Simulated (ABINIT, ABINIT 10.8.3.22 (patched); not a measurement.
# A GW run on CsH (Pm-3m) in ABINIT, with inputs changed

A base run on CsH (Pm-3m), then changed inputs.

Main program and level: ABINIT 10.8.3.22 (patched build); LDA and many-body steps on it, plane waves.

**1. Set-up**

Symmetry: Pm-3m, No. 221, cubic system. Conventional cell: a = 3.818 Å, b = 3.818 Å, c = 3.818 Å, α = 90.00°, β = 90.00°, γ = 90.00°. Nearest to Cs lie 8 H at 3.31 Å. Nearest to H lie 8 Cs at 3.31 Å. Farther neighbours are not listed.

The cell and positions are those that the Materials Project relaxed with its own functionals (PBE, PBE+U or r2SCAN), kept fixed. Spin-orbit coupling is left out unless a step names it.

**2. Screening, 4×4×4 mesh, 47 bands, screening to 122.5 eV**

This step: ABINIT 10.8.3.22 (patched build); RPA screening on LDA, plane waves, norm-conserving pseudopotentials.

The RPA dielectric matrix is built and inverted for each q.

File run.abi:

```
acell 3*1.0 Angstrom
rprim 
  3.818408540000 0.000000000000 0.000000000000
  0.000000000000 3.818408540000 0.000000000000
  0.000000000000 0.000000000000 3.818408540000
ntypat 2
znucl 55 1
natom 2
typat 1 2
xred 
  0.000000000000 0.000000000000 0.000000000000
  0.500000000000 0.500000000000 0.500000000000
pp_dirpath "pseudos"
pseudos "Cs.upf, H.upf"
ecut 31
ngkpt 4 4 4
nshiftk 1
shiftk 0 0 0
kptopt 1
chksymbreak 0
istwfk *1
occopt 1
irdwfk 1
optdriver 3
nband 47
ecuteps 4.5
inclvkb 2
awtr 1
symchi 1
indata_prefix "in"
outdata_prefix "out"
tmpdata_prefix "tmp"
```

Run with:

```console
abinit run.abi > log
```

Output:

```text
.Version 10.8.3.22 of ABINIT. v10.8.2 released Aug 2026.

 Symmetries : space group Pm -3 m (#221); Bravais cP (primitive cubic)
[... echo of the input left out ...]
== DATASET  1 ==================================================================
-   mpi_nproc: 1, omp_nthreads: -1 (-1 if OMP is not activated)

--- !DatasetInfo
iteration_state: {dtset: 1, }
dimensions: {natom: 2, nkpt: 10, mband: 47, nsppol: 1, nspinor: 1, nspden: 1, mpw: 3136, }
cutoff_energies: {ecut:  31.0, pawecutdg:  -1.0, }
electrons: {nelect:   1.00000000E+01, charge:   0.00000000E+00, occopt:   1.00000000E+00, tsmear:   1.00000000E-02, }

 SCREENING: Calculation of the susceptibility and dielectric matrices

 Based on a program developped by R.W. Godby, V. Olevano, G. Onida, and L. Reining.
 Incorporated in ABINIT by V. Olevano, G.-M. Rignanese, and M. Torrent.
.Using double precision arithmetic ; gwpc =  8

[... cell and pseudopotentials left out ...]
--------------------------------------------------------------------------------

 ==== K-mesh for the wavefunctions ====
 Number of points in the irreducible wedge :    10
[... list of points left out ...]
 Together with 48 symmetry operations and time-reversal symmetry
 yields    64 points in the full Brillouin Zone.

 ==== Q-mesh for the screening function ====
 Number of points in the irreducible wedge :    10
[... list of points left out ...]
 Together with 48 symmetry operations and time-reversal symmetry
 yields    64 points in the full Brillouin Zone.

 setmesh: FFT mesh size selected  =    25x   25x   25
          total number of points  =        15625

 vcoul_init : cutoff-mode = AUXILIARY_FUNCTION
 q-points for optical limit:   1
     1)      0.000010    0.000020    0.000030

- screening: taking advantage of time-reversal symmetry
- Maximum band index for partially occupied states nbvw = 5
- Remaining bands to be divided among processors   nbcw = 42
- Number of bands treated by each node ~42

 Number of electrons calculated from density =   10.0000; Expected =   10.0000
 average of density, n =  0.026617
 r_s =    2.0777
 omega_plasma =   15.7374 [eV]

 calculating chi0 at frequencies [eV] :
  1    0.000000E+00    0.000000E+00
  2    0.000000E+00    1.573743E+01

--------------------------------------------------------------------------------
  q-point number  1        q = ( 0.000000, 0.000000, 0.000000) [r.l.u.]
--------------------------------------------------------------------------------
[... chi0 elements left out ...]
 For q-point:  0.000010 0.000020 0.000030
  dielectric constant =   3.8346
  dielectric constant without local fields =   4.3581

  Average fulfillment of the sum rule on Im[epsilon] for q-point    1 :     72.60  [%]
[... wings left out ...]
  q-point number  2        q = ( 0.250000, 0.000000, 0.000000) [r.l.u.]
--------------------------------------------------------------------------------
[... chi0 elements left out ...]
  Average fulfillment of the sum rule on Im[epsilon] for q-point    2 :     96.11  [%]

 [... 8 further q-points ...]
```

Wall time 14 s (1 MPI rank of Arm Neoverse V2, shared host); peak memory 0.21 GiB.

Numbers from this step:

```yaml
eps_infinity_with_local_fields_on_this_mesh_along_the_program_s_q_direction: 3.835
the_same_without_local_fields: 4.358
plasma_frequency: 15.74 eV
plane_waves_in_the_screening_matrix: 171
```

Local fields lower ε∞ by 12 %. On a Γ-centred mesh this coarse the value itself is usually too large, while a short band sum pulls it down.

**3. Base**

The self-energy is evaluated for the states that the input lists, and the levels follow from it, in one-shot runs by the linearised quasiparticle equation.

This step: G0W0 on LDA, plane waves, norm-conserving pseudopotentials.

Changes to run.abi since step 2:

```diff
@@ -23,8 +23,19 @@
 irdwfk 1
-optdriver 3
+optdriver 4
 nband 47
+gwcalctyp 0
+ecutsigx 31
+symsigma 1
+nkptgw 3
+kptgw 
+  0.5000000000 0.5000000000 0.5000000000
+  0.5000000000 0.0000000000 0.0000000000
+  0.0000000000 0.0000000000 0.0000000000
+bdgw 
+  2 8
+  3 7
+  2 7
 ecuteps 4.5
-inclvkb 2
-awtr 1
-symchi 1
+irdscr 1
+ppmodel 1
 indata_prefix "in"
```

Run with:

```console
abinit run.abi > log
```

Output:

```text
.Version 10.8.3.22 of ABINIT. v10.8.2 released Aug 2026.

 Symmetries : space group Pm -3 m (#221); Bravais cP (primitive cubic)
[... echo of the input left out ...]
== DATASET  1 ==================================================================
-   mpi_nproc: 1, omp_nthreads: -1 (-1 if OMP is not activated)

--- !DatasetInfo
iteration_state: {dtset: 1, }
dimensions: {natom: 2, nkpt: 10, mband: 47, nsppol: 1, nspinor: 1, nspden: 1, mpw: 3136, }
cutoff_energies: {ecut:  31.0, pawecutdg:  -1.0, }
electrons: {nelect:   1.00000000E+01, charge:   0.00000000E+00, occopt:   1.00000000E+00, tsmear:   1.00000000E-02, }

 SIGMA: Calculation of the GW corrections

 Based on a program developped by R.W. Godby, V. Olevano, G. Onida, and L. Reining.
 Incorporated in ABINIT by V. Olevano, G.-M. Rignanese, and M. Torrent.
.Using double precision arithmetic ; gwpc =  8

[... cell and pseudopotentials left out ...]
--------------------------------------------------------------------------------

 ==== K-mesh for the wavefunctions ====
 Number of points in the irreducible wedge :    10
[... list of points left out ...]
 Together with 48 symmetry operations and time-reversal symmetry
 yields    64 points in the full Brillouin Zone.

 ==== Q-mesh for screening function ====
 Number of points in the irreducible wedge :    10
[... list of points left out ...]
 Together with 48 symmetry operations and time-reversal symmetry
 yields    64 points in the full Brillouin Zone.

 vcoul_init : cutoff-mode = AUXILIARY_FUNCTION
 q-points for optical limit:   1
     1)      0.000010    0.000020    0.000030
 setmesh: FFT mesh size selected  =    40x   40x   40
          total number of points  =        64000

 Number of electrons calculated from density =   10.0000; Expected =   10.0000
 average of density, n =  0.026617
 r_s =    2.0777
 omega_plasma =   15.7374 [eV]

 === KS Band Gaps ===
  >>>> For spin  1
   Minimum direct gap =   2.4881 [eV], located at k-point      :   0.5000  0.5000  0.5000
   Fundamental gap    =   2.2974 [eV], Top of valence bands at :   0.5000  0.5000  0.5000
                                       Bottom of conduction at :   0.5000  0.0000  0.0000
 SIGMA fundamental parameters:
 PLASMON POLE MODEL  1
 number of plane-waves for SigmaX                 3071
 number of plane-waves for SigmaC and W            171
 number of plane-waves for wavefunctions          3071
 number of bands                                    47
 number of independent spin polarizations            1
 number of spinorial components                      1
 number of k-points in IBZ                          10
 number of q-points in IBZ                          10
 number of symmetry operations                      48
 number of k-points in BZ                           64
 number of q-points in BZ                           64
 number of frequencies for dSigma/dE                 9
 frequency step for dSigma/dE [eV]                0.25
 number of omega for Sigma on real axis              0
 max omega for Sigma on real axis  [eV]           0.00
 zcut for avoiding poles [eV]                     0.10

 EPSILON^-1 parameters (SCR file):
 dimension of the eps^-1 matrix on file            171
 dimension of the eps^-1 matrix used               171
 number of plane-waves for wavefunctions          3071
 number of bands                                    47
 number of q-points in IBZ                          10
 number of frequencies                               2
 number of real frequencies                          1
 number of imag frequencies                          1

 matrix elements of self-energy operator (all in [eV])

 Perturbative Calculation

--- !SelfEnergy_ee
iteration_state: {dtset: 1, }
kpoint     : [   0.500,    0.500,    0.500, ]
spin       : 1
KS_gap     :    2.488
QP_gap     :    4.417
Delta_QP_KS:    1.929
data: !SigmaeeData |
     Band     E0 <VxcDFT>   SigX SigC(E0)      Z dSigC/dE  Sig(E)    E-E0       E
        2  -6.265 -12.525 -17.202   2.877   0.772  -0.295 -13.915  -1.390  -7.655
        3  -6.265 -12.525 -17.202   2.877   0.772  -0.295 -13.915  -1.390  -7.655
        4  -6.265 -12.525 -17.202   2.877   0.772  -0.295 -13.915  -1.390  -7.655
        5   2.652  -9.762 -12.821   1.710   0.771  -0.297 -10.803  -1.040   1.612
        6   5.141  -7.818  -3.689  -3.051   0.824  -0.214  -6.930   0.888   6.029
        7   5.141  -7.818  -3.689  -3.051   0.824  -0.214  -6.930   0.888   6.029
[...]
--- !SelfEnergy_ee
iteration_state: {dtset: 1, }
kpoint     : [   0.500,    0.000,    0.000, ]
spin       : 1
KS_gap     :    2.559
QP_gap     :    4.576
Delta_QP_KS:    2.017
data: !SigmaeeData |
     Band     E0 <VxcDFT>   SigX SigC(E0)      Z dSigC/dE  Sig(E)    E-E0       E
[...]
--- !SelfEnergy_ee
iteration_state: {dtset: 1, }
kpoint     : [   0.000,    0.000,    0.000, ]
spin       : 1
KS_gap     :    5.220
QP_gap     :    7.444
Delta_QP_KS:    2.224
data: !SigmaeeData |
     Band     E0 <VxcDFT>   SigX SigC(E0)      Z dSigC/dE  Sig(E)    E-E0       E
[...]
5   0.539  -8.712 -12.293   2.132   0.764  -0.309  -9.819  -1.106  -0.568
        6   5.759  -8.498  -3.789  -3.344   0.819  -0.221  -7.380   1.117   6.876
        7   5.759  -8.498  -3.789  -3.344   0.819  -0.221  -7.380   1.117   6.876

== END DATASET(S) ==============================================================
================================================================================

 -outvars: echo values of variables after computation  --------
           etotal      0.0000000000E+00
            nband          47
             nkpt          10
          spgroup         221
 [... the other variables as echoed above ...]

 Calculation completed.
```

Elapsed: 14 s, on 1 MPI rank; peak memory 0.23 GiB.

Numbers from this step:

```yaml
g0w0_gap_on_the_points_computed: 4.278 eV
starting_gap_on_the_mesh: 2.297 eV
k_of_the_valence_top: 0.5, 0.5, 0.5
k_of_the_conduction_bottom: 0.5, 0, 0
z_at_the_valence_top: 0.771
z_at_the_conduction_bottom: 0.826
least_direct_g0w0_gap_on_the_computed_points: 4.417 eV
```

The gap on the mesh goes from 2.30 eV to 4.28 eV, a correction of +1.98 eV.

**4. Coulomb singularity**

Changes to run.abi since step 3:

```diff
@@ -40,2 +40,3 @@
 ppmodel 1
+gw_icutcoul 3
 indata_prefix "in"
```

Run with:

```console
abinit run.abi > log
```

Output:

```text
.Version 10.8.3.22 of ABINIT. v10.8.2 released Aug 2026.

 Symmetries : space group Pm -3 m (#221); Bravais cP (primitive cubic)
[... echo of the input left out ...]
== DATASET  1 ==================================================================
-   mpi_nproc: 1, omp_nthreads: -1 (-1 if OMP is not activated)

--- !DatasetInfo
iteration_state: {dtset: 1, }
dimensions: {natom: 2, nkpt: 10, mband: 47, nsppol: 1, nspinor: 1, nspden: 1, mpw: 3136, }
cutoff_energies: {ecut:  31.0, pawecutdg:  -1.0, }
electrons: {nelect:   1.00000000E+01, charge:   0.00000000E+00, occopt:   1.00000000E+00, tsmear:   1.00000000E-02, }

 SIGMA: Calculation of the GW corrections

 Based on a program developped by R.W. Godby, V. Olevano, G. Onida, and L. Reining.
 Incorporated in ABINIT by V. Olevano, G.-M. Rignanese, and M. Torrent.
.Using double precision arithmetic ; gwpc =  8

[... cell and pseudopotentials left out ...]
--------------------------------------------------------------------------------

 ==== K-mesh for the wavefunctions ====
 Number of points in the irreducible wedge :    10
[... list of points left out ...]
 Together with 48 symmetry operations and time-reversal symmetry
 yields    64 points in the full Brillouin Zone.

 ==== Q-mesh for screening function ====
 Number of points in the irreducible wedge :    10
[... list of points left out ...]
 Together with 48 symmetry operations and time-reversal symmetry
 yields    64 points in the full Brillouin Zone.

 vcoul_init : cutoff-mode = CRYSTAL
 q-points for optical limit:   1
     1)      0.000010    0.000020    0.000030
 setmesh: FFT mesh size selected  =    40x   40x   40
          total number of points  =        64000

 Number of electrons calculated from density =   10.0000; Expected =   10.0000
[...]
number of plane-waves for wavefunctions          3071
 number of bands                                    47
 number of q-points in IBZ                          10
 number of frequencies                               2
 number of real frequencies                          1
 number of imag frequencies                          1

 matrix elements of self-energy operator (all in [eV])

 Perturbative Calculation

--- !SelfEnergy_ee
iteration_state: {dtset: 1, }
kpoint     : [   0.500,    0.500,    0.500, ]
spin       : 1
KS_gap     :    2.488
QP_gap     :    4.362
Delta_QP_KS:    1.874
data: !SigmaeeData |
     Band     E0 <VxcDFT>   SigX SigC(E0)      Z dSigC/dE  Sig(E)    E-E0       E
        2  -6.265 -12.525 -16.825   2.738   0.778  -0.285 -13.740  -1.215  -7.480
        3  -6.265 -12.525 -16.825   2.738   0.778  -0.285 -13.740  -1.215  -7.480
        4  -6.265 -12.525 -16.825   2.738   0.778  -0.285 -13.740  -1.215  -7.480
[...]
--- !SelfEnergy_ee
iteration_state: {dtset: 1, }
kpoint     : [   0.500,    0.000,    0.000, ]
spin       : 1
KS_gap     :    2.559
QP_gap     :    4.522
Delta_QP_KS:    1.963
data: !SigmaeeData |
     Band     E0 <VxcDFT>   SigX SigC(E0)      Z dSigC/dE  Sig(E)    E-E0       E
[...]
--- !SelfEnergy_ee
iteration_state: {dtset: 1, }
kpoint     : [   0.000,    0.000,    0.000, ]
spin       : 1
KS_gap     :    5.220
QP_gap     :    7.393
Delta_QP_KS:    2.173
data: !SigmaeeData |
     Band     E0 <VxcDFT>   SigX SigC(E0)      Z dSigC/dE  Sig(E)    E-E0       E
[...]
6   5.759  -8.498  -3.789  -3.205   0.826  -0.211  -7.257   1.241   7.000
        7   5.759  -8.498  -3.789  -3.205   0.826  -0.211  -7.257   1.241   7.000

== END DATASET(S) ==============================================================
================================================================================

 -outvars: echo values of variables after computation  --------
           etotal      0.0000000000E+00
            nband          47
             nkpt          10
          spgroup         221
 [... the other variables as echoed above ...]

 Calculation completed.
```

Elapsed: 14 s, on 1 MPI rank; peak memory 0.23 GiB.

Numbers from this step:

* G0W0 gap on the points computed: 4.224 eV
* starting gap on the mesh: 2.297 eV
* k of the valence top: 0.5, 0.5, 0.5
* k of the conduction bottom: 0.5, 0, 0
* Z at the valence top: 0.777
* Z at the conduction bottom: 0.832
* least direct G0W0 gap on the computed points: 4.362 eV

Against G0W0 in ABINIT (4×4×4 mesh, 47 bands, screening to 122.5 eV, Godby-Needs plasmon pole), the gap moves by −0.054 eV.

**5. The runs together**

Times are wall times on 1 MPI rank of Arm Neoverse V2, shared host, good to a factor of about two. A run's time includes the screening step that it read.

| run | mesh | bands | screening cutoff (eV) | DFT gap (eV) | gap on the mesh (eV) | direct (eV) | ε∞ used | time |
| --- | --- | --- | --- | --- | --- | --- | --- | --- |
| base | 4×4×4 | 47 | 122.5 | 2.297 | 4.278 | 4.417 | 3.83 | 28 s |
| Coulomb singularity | 4×4×4 | 47 | 122.5 | 2.297 | 4.224 | 4.362 | 3.83 | 28 s |

**6. Results**

| Item | Value |
| --- | --- |
| base | 4.278 eV |
| Coulomb singularity | 4.224 eV |
| known limits | not at the basis limit; no spin-orbit coupling; coarse k mesh |

**Reading.** Coulomb singularity: −0.054 eV against base (keys changed: gw_icutcoul). Bands and cutoff are finite, so the gap is not at the basis limit. The miss can reach some tenths of an eV and take either sign; the mesh is an error of its own. In the G0W0 runs levels were corrected at 3 k points alone, so a gap called «on the mesh» is the least over those, and an edge elsewhere would be missed. The 4×4×4 mesh is coarse for this cell, which bears on the long-range parts of exchange and screening. The many-body steps are scalar-relativistic: spin-orbit coupling is not in them.

[Paths, hosts, dates, memory and timing lines, banners, echoed tables and standing remarks are left out of the program output.]

[Logs are printed without paths, hosts, clocks, repeated set-up lines and the standing remarks that a program may print on its own settings, such as how far it seeks lower states.]

[Runs of the session that timed out or met a known fault of the program may be left out.]

[Hosts, paths, dates, database ids (printed as entryN), source tags and the programs' standing remarks are cut or masked in the printed files.]

[G0W0 gaps are taken among the corrected bands and points alone; a level outside them can change the order at an edge.]

[Where the unnamed code stands beside ABINIT at settings called matched, ABINIT's density can come from a denser mesh and the files from another edition; pairs whose starting gaps differed by over 0.03 eV were left out, so agreement reads better than it is.]
